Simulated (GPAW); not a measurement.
# GdIn3: which magnetic order is lowest

Does GdIn3 prefer parallel or opposed moments, or none?

Method: PBE with U = 6 eV on Gd f; plane waves with GPAW's PAW setups, scalar-relativistic, in GPAW 26.7.0.

Report form: the programs' logs are mostly left out.

## 1. Starting point

Symmetry: Pm-3m, No. 221, cubic system. The conventional cell has a = 4.639 Å, b = 4.639 Å, c = 4.639 Å, α = 90.00°, β = 90.00°, γ = 90.00°. Gd has 12 In at 3.28 Å nearest. Nearest to In lie 4 Gd at 3.28 Å and 8 In at 3.28 Å. Farther neighbours are not listed.

The cell comes from a database of computed structures and need not be the stable phase.

## 2. Order 1, typed as ferro +

Parallel moments need no larger cell; this start tests for a ferromagnetic state only. A Hubbard U of customary size acts on the open shell; it was not fitted to this crystal.

The input, order1.py:

```python
import json
import numpy as np
from ase import Atoms
from ase.parallel import paropen, parprint
from gpaw import GPAW

atoms = Atoms(['Gd', 'In', 'In', 'In'],
    cell=[[4.63934027, 0.0, 0.0],
         [0.0, 4.63934027, 0.0],
         [0.0, 0.0, 4.63934027]],
    scaled_positions=[[0.0, 0.0, 0.0],
         [0.5, 0.0, 0.5],
         [0.0, 0.5, 0.5],
         [0.5, 0.5, 0.0]],
    pbc=True,
    magmoms=[7.0, 0.0, 0.0, 0.0])
atoms.calc = GPAW(mode={'name': 'pw', 'ecut': 700},
    xc='PBE',
    kpts={'size': (8, 8, 8), 'gamma': True},
    occupations={'name': 'fermi-dirac', 'width': 0.05},
    convergence={'density': 1e-05, 'energy': 1e-05},
    maxiter=200,
    setups={'Gd': ':f,6.0'},
    symmetry={'tolerance': 1e-4},
    txt='order1.txt')
e = atoms.get_potential_energy(force_consistent=True)
res = {'free_energy': e, 'energy_sigma0': atoms.get_potential_energy(), 'fermi_energy': atoms.calc.get_fermi_level()}
res['moments'] = atoms.get_magnetic_moments().tolist()
res['total'] = atoms.get_magnetic_moment()
parprint('site moments (muB):', np.round(res['moments'], 3))
parprint(f"total moment: {res['total']:.3f} muB")
parprint(f'free energy: {e:.6f} eV')
atoms.calc.write('order1.gpw')
with paropen('results.json', 'w') as f:
    json.dump(res, f)
```

Started as:

```sh
OMP_NUM_THREADS=1 mpirun -n 4 gpaw python order1.py > order1.log
```

Elapsed: 92 s, on 4 MPI ranks of Arm Neoverse V1, shared host; peak memory 1.2 GiB; 6.1 min of CPU time.

Spin moment in the augmentation sphere by atom:

```tsv
atom	spin moment in the augmentation sphere (μB)
Gd1	6.99
In2	-0.01
In3	-0.01
In4	-0.01
```

Numbers from this step:

| Property | Result |
| --- | --- |
| magnetization | 7.140 μB |
| final state | ferromagnetic |

After 15 cycles the largest moment stands at 6.99 μB.

## 3. Start 2: antiferro q=(1/2,1/2,1/2) +-

Another pattern of signs weighs the neighbour shells otherwise.

The cell is doubled to 8 atoms to hold this order. Its mesh is chosen so that both cells sample the same points.

The input, order2.py:

```python
import json
import numpy as np
from ase import Atoms
from ase.parallel import paropen, parprint
from gpaw import GPAW

atoms = Atoms(['Gd', 'Gd', 'In', 'In', 'In', 'In', 'In', 'In'],
    cell=[[9.27868054, 0.0, 0.0],
         [4.63934027, 4.63934027, 0.0],
         [4.63934027, 0.0, 4.63934027]],
    scaled_positions=[[0.0, 0.0, 0.0],
         [0.5, 0.0, 0.0],
         [0.0, 0.0, 0.5],
         [0.5, 0.0, 0.5],
         [0.5, 0.5, 0.5],
         [0.0, 0.5, 0.5],
         [0.0, 0.5, 0.0],
         [0.5, 0.5, 0.0]],
    pbc=True,
    magmoms=[7.0, -7.0, 0.0, 0.0, 0.0, 0.0, 0.0, 0.0])
atoms.calc = GPAW(mode={'name': 'pw', 'ecut': 700},
    xc='PBE',
    kpts={'size': (4, 8, 8), 'gamma': True},
    occupations={'name': 'fermi-dirac', 'width': 0.05},
    convergence={'density': 1e-05, 'energy': 1e-05},
    maxiter=200,
    setups={'Gd': ':f,6.0'},
    symmetry={'tolerance': 1e-4},
    txt='order2.txt')
e = atoms.get_potential_energy(force_consistent=True)
res = {'free_energy': e, 'energy_sigma0': atoms.get_potential_energy(), 'fermi_energy': atoms.calc.get_fermi_level()}
res['moments'] = atoms.get_magnetic_moments().tolist()
res['total'] = atoms.get_magnetic_moment()
parprint('site moments (muB):', np.round(res['moments'], 3))
parprint(f"total moment: {res['total']:.3f} muB")
parprint(f'free energy: {e:.6f} eV')
atoms.calc.write('order2.gpw')
with paropen('results.json', 'w') as f:
    json.dump(res, f)
```

Started as:

```sh
OMP_NUM_THREADS=1 mpirun -n 4 gpaw python order2.py > order2.log
```

Elapsed: 17 min, on 4 MPI ranks; peak memory 4.2 GiB.

Spin moment in the augmentation sphere by atom:

```tsv
atom	spin moment in the augmentation sphere (μB)
Gd1	7.00
Gd2	-7.00
In3	0.00
In4	0.00
In5	0.00
In6	0.00
In7	0.00
In8	0.00
```

Read from the output:

- magnetization: 0 μB
- final state: antiferromagnetic

It lies 4.74 meV a seeded atom under the first start, and its largest moment is 7.00 μB against 6.99 μB.

## 4. Order 3, typed as antiferro q=(0,0,1/2) +-

Reversing part of the moments tests the sign of the couplings between them.

The cell is doubled to 8 atoms to hold this order. Its mesh is chosen so that both cells sample the same points.

The input, order3.py:

```python
import json
import numpy as np
from ase import Atoms
from ase.parallel import paropen, parprint
from gpaw import GPAW

atoms = Atoms(['Gd', 'Gd', 'In', 'In', 'In', 'In', 'In', 'In'],
    cell=[[4.63934027, 0.0, 0.0],
         [0.0, 4.63934027, 0.0],
         [0.0, 0.0, 9.27868054]],
    scaled_positions=[[0.0, 0.0, 0.0],
         [0.0, 0.0, 0.5],
         [0.5, 0.0, 0.25],
         [0.5, 0.0, 0.75],
         [0.0, 0.5, 0.25],
         [0.0, 0.5, 0.75],
         [0.5, 0.5, 0.0],
         [0.5, 0.5, 0.5]],
    pbc=True,
    magmoms=[7.0, -7.0, 0.0, 0.0, 0.0, 0.0, 0.0, 0.0])
atoms.calc = GPAW(mode={'name': 'pw', 'ecut': 700},
    xc='PBE',
    kpts={'size': (8, 8, 4), 'gamma': True},
    occupations={'name': 'fermi-dirac', 'width': 0.05},
    convergence={'density': 1e-05, 'energy': 1e-05},
    maxiter=200,
    setups={'Gd': ':f,6.0'},
    symmetry={'tolerance': 1e-4},
    txt='order3.txt')
e = atoms.get_potential_energy(force_consistent=True)
res = {'free_energy': e, 'energy_sigma0': atoms.get_potential_energy(), 'fermi_energy': atoms.calc.get_fermi_level()}
res['moments'] = atoms.get_magnetic_moments().tolist()
res['total'] = atoms.get_magnetic_moment()
parprint('site moments (muB):', np.round(res['moments'], 3))
parprint(f"total moment: {res['total']:.3f} muB")
parprint(f'free energy: {e:.6f} eV')
atoms.calc.write('order3.gpw')
with paropen('results.json', 'w') as f:
    json.dump(res, f)
```

Started as:

```sh
OMP_NUM_THREADS=1 mpirun -n 4 gpaw python order3.py > order3.log
```

Run time: 7.9 min. Hardware: 4 MPI ranks; peak memory 2.4 GiB.

Spin moment in the augmentation sphere by atom:

```tsv
atom	spin moment in the augmentation sphere (μB)
Gd1	7.01
Gd2	-7.01
In3	0.00
In4	0.00
In5	0.00
In6	0.00
In7	-0.01
In8	0.01
```

This step gave:

| Property | Result |
| --- | --- |
| magnetization | 0 μB |
| final state | antiferromagnetic |

It lies 12.1 meV a seeded atom under the first start, and its largest moment is 7.01 μB against 6.99 μB.

## 5. Run 4 (antiferro q=(0,1/2,1/2) +-)

This order needs a doubled cell of 8 atoms. Its mesh is chosen so that both cells sample the same points.

order4.py is the script of step 4 with these lines changed:

```diff
@@ -8,12 +8,12 @@
     cell=[[4.63934027, 0.0, 0.0],
-         [0.0, 4.63934027, 0.0],
-         [0.0, 0.0, 9.27868054]],
+         [0.0, 9.27868054, 0.0],
+         [0.0, 4.63934027, 4.63934027]],
     scaled_positions=[[0.0, 0.0, 0.0],
+         [0.0, 0.5, 0.0],
+         [0.5, 0.75, 0.5],
+         [0.5, 0.25, 0.5],
          [0.0, 0.0, 0.5],
-         [0.5, 0.0, 0.25],
-         [0.5, 0.0, 0.75],
-         [0.0, 0.5, 0.25],
-         [0.0, 0.5, 0.75],
-         [0.5, 0.5, 0.0],
-         [0.5, 0.5, 0.5]],
+         [0.0, 0.5, 0.5],
+         [0.5, 0.25, 0.0],
+         [0.5, 0.75, 0.0]],
     pbc=True,
@@ -22,3 +22,3 @@
     xc='PBE',
-    kpts={'size': (8, 8, 4), 'gamma': True},
+    kpts={'size': (8, 4, 8), 'gamma': True},
     occupations={'name': 'fermi-dirac', 'width': 0.05},
@@ -28,3 +28,3 @@
     symmetry={'tolerance': 1e-4},
-    txt='order3.txt')
+    txt='order4.txt')
 e = atoms.get_potential_energy(force_consistent=True)
@@ -36,3 +36,3 @@
 parprint(f'free energy: {e:.6f} eV')
-atoms.calc.write('order3.gpw')
+atoms.calc.write('order4.gpw')
 with paropen('results.json', 'w') as f:
```

Started as:

```sh
OMP_NUM_THREADS=1 mpirun -n 4 gpaw python order4.py > order4.log
```

Run time: 16 min. Hardware: 4 MPI ranks; peak memory 3.4 GiB; 65 min of CPU time.

This step gave:

```yaml
magnetization: 0 μB
final_state: antiferromagnetic
largest_moment: 7.023 μB
```

It lies 17.9 meV a seeded atom under the first start, and its largest moment is 7.02 μB against 6.99 μB.

## 6. Order 5, typed as no spin polarisation

A run without seeds gives the energy of the state without moments.

The input, nospin.py:

```python
import json
import numpy as np
from ase import Atoms
from ase.parallel import paropen, parprint
from gpaw import GPAW

atoms = Atoms(['Gd', 'In', 'In', 'In'],
    cell=[[4.63934027, 0.0, 0.0],
         [0.0, 4.63934027, 0.0],
         [0.0, 0.0, 4.63934027]],
    scaled_positions=[[0.0, 0.0, 0.0],
         [0.5, 0.0, 0.5],
         [0.0, 0.5, 0.5],
         [0.5, 0.5, 0.0]],
    pbc=True)
atoms.calc = GPAW(mode={'name': 'pw', 'ecut': 700},
    xc='PBE',
    kpts={'size': (8, 8, 8), 'gamma': True},
    occupations={'name': 'fermi-dirac', 'width': 0.05},
    convergence={'density': 1e-05, 'energy': 1e-05},
    maxiter=200,
    setups={'Gd': ':f,6.0'},
    symmetry={'tolerance': 1e-4},
    txt='nospin.txt')
e = atoms.get_potential_energy(force_consistent=True)
res = {'free_energy': e, 'energy_sigma0': atoms.get_potential_energy(), 'fermi_energy': atoms.calc.get_fermi_level()}
parprint(f'free energy: {e:.6f} eV')
atoms.calc.write('nospin.gpw')
with paropen('results.json', 'w') as f:
    json.dump(res, f)
```

Started as:

```sh
OMP_NUM_THREADS=1 mpirun -n 4 gpaw python nospin.py > nospin.log
```

Run time: 51 s. Hardware: 4 MPI ranks; peak memory 1 GiB.

This step gave:

| Property | Result |
| --- | --- |
| final state | non-magnetic (no spin polarisation) |

It lies 11120 meV a seeded atom over the first start.

## 7. Energies of the orders

These are free energies at a smearing of 0.05 eV, so its entropy term is in the differences. They are divided by the number of seeded atoms, so that cells of unlike size compare. Wavevectors q in the names are fractions of the reciprocal vectors of the first run's cell.

Orders:

```tsv
start	final state	typed order kept	energy over the lowest (meV a seeded atom)	largest site moment (μB)	net moment (μB a primitive cell)	mesh matched	CPU time (s)
ferro +	ferromagnetic	yes	17.86	6.991	7.14	yes	368.1
antiferro q=(1/2,1/2,1/2) +-	antiferromagnetic	yes	13.12	7.001	0	yes	4159
antiferro q=(0,0,1/2) +-	antiferromagnetic	yes	5.773	7.011	0	yes	1889
antiferro q=(0,1/2,1/2) +-	antiferromagnetic	yes	0	7.023	0	yes	3903
no spin polarisation	non-magnetic	-	11138	0	0	yes	205.4
```

## 8. Results

| Item | Value |
| --- | --- |
| lowest state found | antiferromagnetic (typed antiferro q=(0,1/2,1/2) +-) |
| largest site moment | 7.02 μB |
| next state | antiferromagnetic, 5.77 meV a seeded atom higher |
| run without spin seeds, over the lowest | 11138 meV a seeded atom |

**Reading.** The lowest state found is antiferromagnetic, reached from the start antiferro q=(0,1/2,1/2) +-, with moments up to 7.02 μB. The next state costs 5.8 meV a seeded atom. Under a U a spinless open shell is left with part-filled orbitals, which the U penalises, so its energy is no clean measure of what the moments gain. Only 5 starts are shown; other collinear patterns, canted and longer-period orders are not. The f shell is half filled, so the spin-only picture is fair.

[Logs and program files are shortened in this print: banners, set-up blocks, solver, clock and traceback lines can be left out without a mark of their own.]

[Logs are printed without paths, hosts, clocks, repeated set-up lines and the standing remarks that a program may print on its own settings, such as how far it seeks lower states.]

[Hosts, paths, dates, database ids (printed as entryN), source tags and the programs' standing remarks are cut or masked in the printed files.]

[Where a cell is said to come from a database of computed structures, the database is the Materials Project.]
